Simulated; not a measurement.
# H_O in ZnO (P6_3mc), charge +1, part 2 of 2

How does the lattice of ZnO (P6_3mc) respond to H_O at charge +1, and which states lie at the filling edge? The model is a cell of 72 host atoms with 1 O taken out and 1 H put in.

Plane-wave PAW DFT, r2SCAN; relaxation and single points of a defect supercell at fixed charge in a uniform background.

So far: The starting structure; Relaxation, r2SCAN.

### Step 3. Single point on the relaxed structure

Level of this step: plane-wave PAW DFT, r2SCAN; single point of a charged defect supercell on the structure relaxed with r2SCAN; PAW set soft_1.

Defect states can disperse in a cell of this size, so the energy is taken again at a 2×2×2 shifted mesh, on the relaxed structure. This run also reports how far each state near the gap is spread.

The sampling is now a 2×2×2 shifted mesh.

qp1.point/input.yaml reads:

```yaml
crystal:
  checkpoint: "../qp1.relax.run"
  host: checkpoint
total_charge: 1
basis:
  ecutwfc: 500
  xc_grid: 2
hamiltonian:
  xc: r2scan
  pseudopotentials: { kind: paw, paw: { folder: soft_1 } }
kpoints:
  mp_grid: { grid: [2, 2, 2], shift: [0.5, 0.5, 0.5] }
scf:
  occupations: { method: fermi_dirac, width: 0.01 }
  max_iter: 60
output:
  forces: true
  eigenvalues: true
  charged_corrections:
    epsilon: [5.3, 5.3, 5.34]
    static_epsilon: [10.07, 10.07, 10.93]
    defect_position: [0.555556, 0.444444, 0.439946]
  eigenstates: { localisation: true }
  populations: true
  band_densities: [{ bands: [v1, v1] }, { bands: [c1, c1] }]
  write_density: true
  write_potential: true
  volumetric_format: npy
  elf: true
checkpoint:
  read: "../qp1.relax.run"
  write: "../qp1.point.run"
  compress: false
  write_wavefunctions: false
  write_every: 100000
```

The run is started by

```console
$ dft run input.yaml --threads 4 --pin off --max-ram 15073MiB --backend cpu --events-out ev --progress --plain --runs-dir out
```

Numbers of over 12 decimals in the logs are rounded to 6 here.

Log:

```text
[...]
crystal.checkpoint: the structure is that of <dir>, a `relax` run, at its step 5: its result, under r2scan at a charge of 1 e; 72 atoms read, 0 with a starting moment; crystal.structure_sha256 for this input is
[...]
Crystal: 72 atoms, lattice volume = 850.248 Å³
Basis set: ecut = 500 eV, 21561 PW (Γ), exchange–correlation on 144×144×160 points (8 copies of the dense FFT grid, shifted against one another)
Bands: 393, of which v1, the nominal top of the filled ones, is band 321 counted from 1 (320 counted from 0)
Symmetry: 1 space group operations
[...]
k-points: 4 of 8 (time reversal used)
[...]
Stability of the state it starts from, as read at its close in the unpolarized treatment: not read negative (Ritz values of 1 − χ₀K, real part plus size of imaginary part, from 1.1 to 1.1, by its mixing steps under no symmetry)
[...]
SCF iter   7: F=-139671.991675 eV  HF=-139671.991675 eV  |F-HF|=4.95e-10  |Δ(HF+E_count)|=   1.65e-7  Δρ=3.19e-6  dr2=8.70e-8  dr2_τ=5.30e-9  ethr=1.56e-11  ⟨swp⟩=8.5  Hψ=11214  notcnv=0
SCF 1 converged in 7 iterations: F = -139671.991675 eV  dr2 = 8.70e-8
[...]
SCF converged after 7 iterations
Free energy (F): -139671.991675 eV
[...]
Internal energy: -139671.991675 eV  (E = F + TS)
E sigma→0 (E₀):  -139671.991675 eV
Fermi energy:    7.859789 eV
[...]
--- Forces (eV/Å), atoms counted from 1 ---
  atom   1  Zn    -0.00546665     0.01027871    -0.01475638
  atom   2  Zn     0.00460303    -0.01178295     0.00272625
  [... 25 atoms left out ...]
  atom  28  O      0.00014851    -0.00340823    -0.00821428
  [... 1 atom left out ...]
  atom  30  Zn     0.00531542     0.01718771    -0.01027892
  [... 2 atoms left out ...]
  atom  33  Zn    -0.00530109    -0.00122730    -0.01336134
  [... 1 atom left out ...]
  atom  35  H      0.00870681    -0.00978417     0.01411857
  atom  36  O      0.00347044    -0.00406715     0.00524727
  [... 1 atom left out ...]
  atom  38  Zn     0.01142807    -0.00485738     0.00511436
  [... 1 atom left out ...]
  atom  40  O      0.00456352    -0.00005472    -0.00815259
  [... 19 atoms left out ...]
  atom  60  O     -0.00086204     0.00063373    -0.01007770
  [... 1 atom left out ...]
  atom  62  Zn    -0.00038718    -0.01194095    -0.00414529
  [... 1 atom left out ...]
  atom  64  O      0.01158117     0.00060965    -0.01639144
  [... 8 atoms left out ...]
  max |Σ_I F_I| component: 3.67e-2 eV/Å
[...]
F Makov-Payne    = n/a  (the rows are of the electrons' constant alone; dft place-levels tells what screens the charge)
[...]
--- Band table (eV) ---
[...]
[... further k-points left out ...]
--- Löwdin populations: 72 sites ---
  site symbol       q [e]
     0     Zn     10.5130
     1     Zn     10.5146
  [... 25 atoms left out ...]
    27      O      7.3094
  [... 1 atom left out ...]
    29     Zn     10.5486
  [... 2 atoms left out ...]
    32     Zn     10.5475
  [... 1 atom left out ...]
    34      H      1.5954
    35      O      7.3099
  [... 1 atom left out ...]
    37     Zn     10.5474
  [... 1 atom left out ...]
    39      O      7.3090
  [... 19 atoms left out ...]
    59      O      7.3098
  [... 1 atom left out ...]
    61     Zn     10.5478
  [... 1 atom left out ...]
    63      O      7.3088
  [... 8 atoms left out ...]
  spilling = 0.009133 (of n_electrons = 642.000000)
--- Band densities, each state counted as filled ---
  window                                       electrons  max residual (eV)  cut levels
  bands: [v1, v1]                               2.000000             1.2e-9           0
  bands: [c1, c1]                               2.000000             5.8e-5           0
```

The job ended after 2.9 min (4 threads of Arm Neoverse V2, shared host; peak memory 7.3 GiB).

Under r2SCAN at a 2×2×2 shifted mesh the largest force component on this structure is 0.02 eV/Å.

From eigenstates.tsv, first k-point; energies on the run's zero. The participation number counts the atoms that a state is spread over, of 72; bands count from 0.

```tsv
spin	band	energy (eV)	occupation	participation	largest share on	share
both	315	6.363	2.00	47.1	O72	0.05
both	316	6.419	2.00	53.9	O47	0.04
both	317	6.437	2.00	49.7	O44	0.03
both	318	6.452	2.00	50.0	O31	0.04
both	319	6.572	2.00	54.7	O55	0.03
both	320	6.657	2.00	51.4	O23	0.04
both	321	9.429	0.00	68.1	Zn62	0.03
both	322	10.118	0.00	51.7	H35	0.05
both	323	10.154	0.00	50.1	H35	0.05
both	324	10.718	0.00	61.5	Zn69	0.03
both	325	10.859	0.00	32.1	H35	0.09
```

Under r2SCAN at the first k-point of a 2×2×2 shifted mesh, the highest filled state is spread over 51 of 72 atoms, and the lowest empty one, 2.77 eV above it, is spread over 68 of 72 atoms.

Löwdin populations of the atoms near the centre, and their excess over far atoms of the same element, which can also hold differences between inequivalent host sites (the log counts sites from 0):

```tsv
atom	distance from the centre (Å)	electrons	excess
H35	0.04	1.595	-
Zn62	2.01	10.548	0.031
Zn38	2.01	10.547	0.031
Zn30	2.06	10.549	0.032
Zn33	2.07	10.548	0.031
O28	3.17	7.309	-0.001
O64	3.17	7.309	-0.002
O40	3.17	7.309	-0.001
```

Smooth density of the highest filled band in the ac plane at fractional y = 0.444, through the centre, with atoms of Zn and O and H within 0.45 Å of it.

Ten steps, logarithmic in the rise over the least value, from '0' (0.000 Å⁻³) to '9' (0.062 Å⁻³), each cell a mean:
```
111368875211368774211368874
201379985201368985201379985
100245453100244243100245453
000010011000000000000010011
000013321000013320000013321
111148972111037851011148972
233127851232125641232137851
343201111233100001233201101
222100000122100000122100001
000000000000000000000000000
000000000000000000000000000
011001000000000000000000000
000024432000000000000124431
000135642100000000000135641
000011111000000000000011110
000000000000000000000000000
000012321000000000000012321
111148962111136741111148962
233236751232125741233126751
343200001233100001233200001
222100000121000000111100001
000000000000000000000000000
111000000111000000111000000
122122122122122122122122122
```
Columns run along a (9.7 Å), rows up along c (10.4 Å). Atoms in or near the plane, at fractional coordinates: Zn at (0.22, 0.25), O at (0.22, 0.44), Zn at (0.22, 0.75), O at (0.22, 0.94), Zn at (0.56, 0.24), H at (0.56, 0.44), Zn at (0.56, 0.75), O at (0.56, 0.94), Zn at (0.89, 0.25), O at (0.89, 0.44), Zn at (0.89, 0.75), O at (0.89, 0.94).

Smooth density of the lowest empty band in the ac plane at fractional y = 0.444, through the centre, with atoms of Zn and O and H within 0.45 Å of it.

Values in units of 1e-2 Å⁻³, 13 rows by 16 columns, each cell a mean:
```
0.2 0.2 0.3 2.2 0.9 0.1 0.2 0.1 1.6 1.7 0.2 0.2 0.1 0.7 2.3 0.4
0.2 0.2 0.1 0.4 0.2 0.1 0.2 0.1 0.3 0.3 0.1 0.2 0.1 0.2 0.5 0.1
0.2 0.2 0.2 0.2 0.2 0.2 0.2 0.2 0.2 0.2 0.2 0.2 0.2 0.2 0.2 0.2
0.1 0.1 0.2 0.3 0.2 0.1 0.1 0.1 0.2 0.3 0.1 0.1 0.1 0.2 0.3 0.1
0.1 0.1 0.2 0.2 0.2 0.1 0.1 0.1 0.2 0.2 0.1 0.1 0.1 0.2 0.3 0.2
0.3 0.3 0.2 0.1 0.1 0.2 0.2 0.2 0.1 0.1 0.2 0.2 0.2 0.1 0.1 0.2
0.2 0.3 0.1 1.1 0.3 0.1 0.3 0.3 0.7 0.8 0.3 0.3 0.2 0.2 1.1 0.2
0.2 0.2 0.2 1.8 0.4 0.1 0.2 0.3 1.1 1.2 0.3 0.2 0.1 0.3 1.9 0.2
0.2 0.2 0.2 0.1 0.1 0.2 0.2 0.2 0.2 0.2 0.2 0.2 0.2 0.1 0.1 0.2
0.2 0.2 0.2 0.4 0.2 0.1 0.1 0.2 0.3 0.4 0.2 0.1 0.1 0.2 0.4 0.2
0.1 0.1 0.2 0.2 0.2 0.1 0.1 0.1 0.2 0.2 0.1 0.1 0.1 0.2 0.2 0.2
0.2 0.2 0.2 0.2 0.2 0.1 0.1 0.2 0.2 0.2 0.2 0.1 0.2 0.2 0.2 0.2
0.3 0.3 0.1 0.1 0.1 0.2 0.3 0.2 0.1 0.1 0.1 0.3 0.2 0.1 0.1 0.1
```
Columns run along a (9.7 Å), rows up along c (10.4 Å). Atoms in or near the plane, at fractional coordinates: Zn at (0.22, 0.25), O at (0.22, 0.44), Zn at (0.22, 0.75), O at (0.22, 0.94), Zn at (0.56, 0.24), H at (0.56, 0.44), Zn at (0.56, 0.75), O at (0.56, 0.94), Zn at (0.89, 0.25), O at (0.89, 0.44), Zn at (0.89, 0.75), O at (0.89, 0.94).

Electrostatic potential energy in the ac plane at fractional y = 0.444, through the centre, with atoms of Zn and O and H within 0.45 Å of it. With pseudopotentials it is smooth inside the atoms' cores, unlike the true potential.

Values in eV, 13 rows by 16 columns, each cell a mean:
```
  7   6  -1 -32 -17   8   6   6 -25 -28   5   6   8 -13 -33  -3
 11  11   8  -8   1  11  11  10  -3  -4  10  11  11   3  -9   7
 10  10  -6 -34 -21   7  10   2 -31 -33  -1  10   8 -18 -35 -10
  9  10 -13 -45 -31   5  10   0 -36 -39  -3  10   7 -27 -45 -17
 11  11   9   2   6  10  11  10   5   5  10  11  11   6   2   8
  8   8  10  11  11   9   7   9  10  10   9   7   9  11  11  10
  4   3   5 -13  -4   6   2   7   3   3   7   2   5  -2 -14   4
  9   9   3 -27 -14   9   9   9  -2  -4   9   9  10 -11 -28   0
 10  11   5  -8   0  10  11   8  -1  -2   8  11  10   1  -8   4
  9   9 -17 -50 -36   4  10  -3 -42 -45  -6  10   6 -31 -51 -23
 10  10  -1 -22 -11   8  10   4 -22 -24   2  10   9  -8 -23  -3
 10  10  11  10  10  10  10  10   9   9  10  10  10  10  10  10
  5   4   9   7   9   7   3   8   7   7   9   3   6   9   6  10
```
Columns run along a (9.7 Å; values clipped at the 3rd and 97th percentile), rows up along c (10.4 Å). Atoms in or near the plane, at fractional coordinates: Zn at (0.22, 0.25), O at (0.22, 0.44), Zn at (0.22, 0.75), O at (0.22, 0.94), Zn at (0.56, 0.24), H at (0.56, 0.44), Zn at (0.56, 0.75), O at (0.56, 0.94), Zn at (0.89, 0.25), O at (0.89, 0.44), Zn at (0.89, 0.75), O at (0.89, 0.94).

From the caveats of place-levels on the r2SCAN run of this state at a 2×2×2 shifted mesh, each cut to its opening words:

- charge +1: how wide its charge is, is not read beside other atoms or cores, and a band state would take no correction

### Step 4. What came out

```yaml
charge: +1
total_moment: none, the run has no spin polarisation
energy_gained_in_the_first_finished_relaxation_of_this_state_as_set_up: 1.37 eV, from the randomly displaced start
largest_displacement_from_the_ideal_sites: 0.09 Å
neighbours_of_h35: Zn 1.99, Zn 1.99, Zn 2.08, Zn 2.09, O 3.14, O 3.15, O 3.18, O 3.19, O 3.19, O 3.19, O 3.19, O 3.21, O 3.21 Å
move_of_h35_off_its_site: 0.04 Å
highest_filled_state_at_the_first_k_point: spread over 51 of 72 atoms
lowest_empty_state_at_the_first_k_point: 2.77 eV above it, spread over 68 of 72 atoms
```

In words: At charge +1 the cell relaxes by 1.37 eV from its start (a figure that depends in part on that start) in its first finished relaxation; after the last one (r2SCAN) atoms stand up to 0.09 Å from the ideal sites; at the first k-point the highest filled state is spread over 51 of 72 atoms and the lowest empty one lies 2.77 eV above it. place-levels (r2SCAN) holds charge +1 at 0 μB, and puts (+2/+1) at 0.00 eV (with band filling) and (+1/0) at 1.26 eV (with band filling) above the valence top, with a gap of 1.23 eV. The energy fell by 1.365 eV from the randomly displaced start; against the sites as typed, Zn30 ends farthest off, by 0.09 Å, once the mean shift is taken out. Against a neutral run at the same places, place-levels reads the difference in charge as wide (3.58 Å where it is widest against the cell, wide from 1.46 Å); the carrier so read can be that of either run. What this leaves open: r2SCAN makes the gap too small and tends to spread out bound carriers.

[Logs are printed without paths, hosts, clocks, repeated set-up lines and the standing remarks that a program may print on its own settings, such as how far it seeks lower states.]

[Hosts, paths, dates, database ids (printed as entryN), source tags and the programs' standing remarks are cut or masked in the printed files.]

[A defect's name tells the site on which it was built; relaxed atoms can leave that site.]

[For some hosts the program warned that the k-mesh of the response run may be too coarse for force constants and the static dielectric constant; such warnings are not shown here.]
